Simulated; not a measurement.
Records of electronic-structure calculations.

**Phonon-limited resistivity of TiTe2 (P-3m1)**

Symmetry: P-3m1, No. 164, trigonal system. Conventional cell: a = 3.780 Å, b = 3.780 Å, c = 6.770 Å, α = 90.00°, β = 90.00°, γ = 120.00°. Nearest to Ti lie 6 Te at 2.78 Å. Te has 3 Ti at 2.78 Å nearest. Farther neighbours and most contacts between anions are not listed.

| Property | Result |
| --- | --- |
| method | DFT PBE, scalar-relativistic, plane waves, PAW |
| program | unnamed code |
| settings of one run | cutoff 420 eV, 9×9×4 k-mesh, Methfessel-Paxton occupations, smearing width 0.2 eV, 12×12×8 scattering mesh, 3×3×2 q-mesh |
| cost | 8 runs, 17 min in all on 4 threads of Arm Neoverse V1, shared host (the runs of this entry) |
| notes | The program’s warnings: phonon interpolation lacks quadrupole term. The crystal may be a metal at this level alone. The resistivity is not converged: the component that moves most changes by 53 % between the two finest meshes at 300 K. This may be a metal at this level alone: the functional, the spin order or a missing U can close a gap that the real material has. In the run quoted no mode is imaginary at the wavevectors of the 3×3×2 mesh; wavevectors off that mesh are interpolated. Only scattering by harmonic phonons counts; impurities, grain boundaries and thermal expansion are left out. |
| run | PBE, q 3×3×2, k 9×9×4, scattering 12×12×8 |
| coupling constant λ | 0.352 |
| log mean phonon energy ħω_log | 12.9 meV |
| states at the Fermi level | 0.742 states/eV/spin/cell |
| resistivity at 300 K | 73.0, 73.0, 191 μΩ cm (xx, yy, zz) |
| Drude plasma energy | 2.90, 2.90, 1.25 eV (xx, yy, zz) |
| resistivity times mean free path | 28.3, 28.3, 83.1 × 10⁻¹⁶ Ω m² (xx, yy, zz) |
| change between its two finest scattering meshes | λ 12 %, resistivity at 300 K 53 % |
| time of that run | 13 min |

On the last rung that gave a resistivity at the base settings (q 3×3×2, k 9×9×4, scattering 12×12×8), TiTe2 (P-3m1) has λ = 0.35 and a phonon-limited resistivity of 112 μΩ cm at 300 K.

[Hosts, paths, dates, database ids (printed as entryN), source tags and the programs' standing remarks are cut or masked in the printed files.]
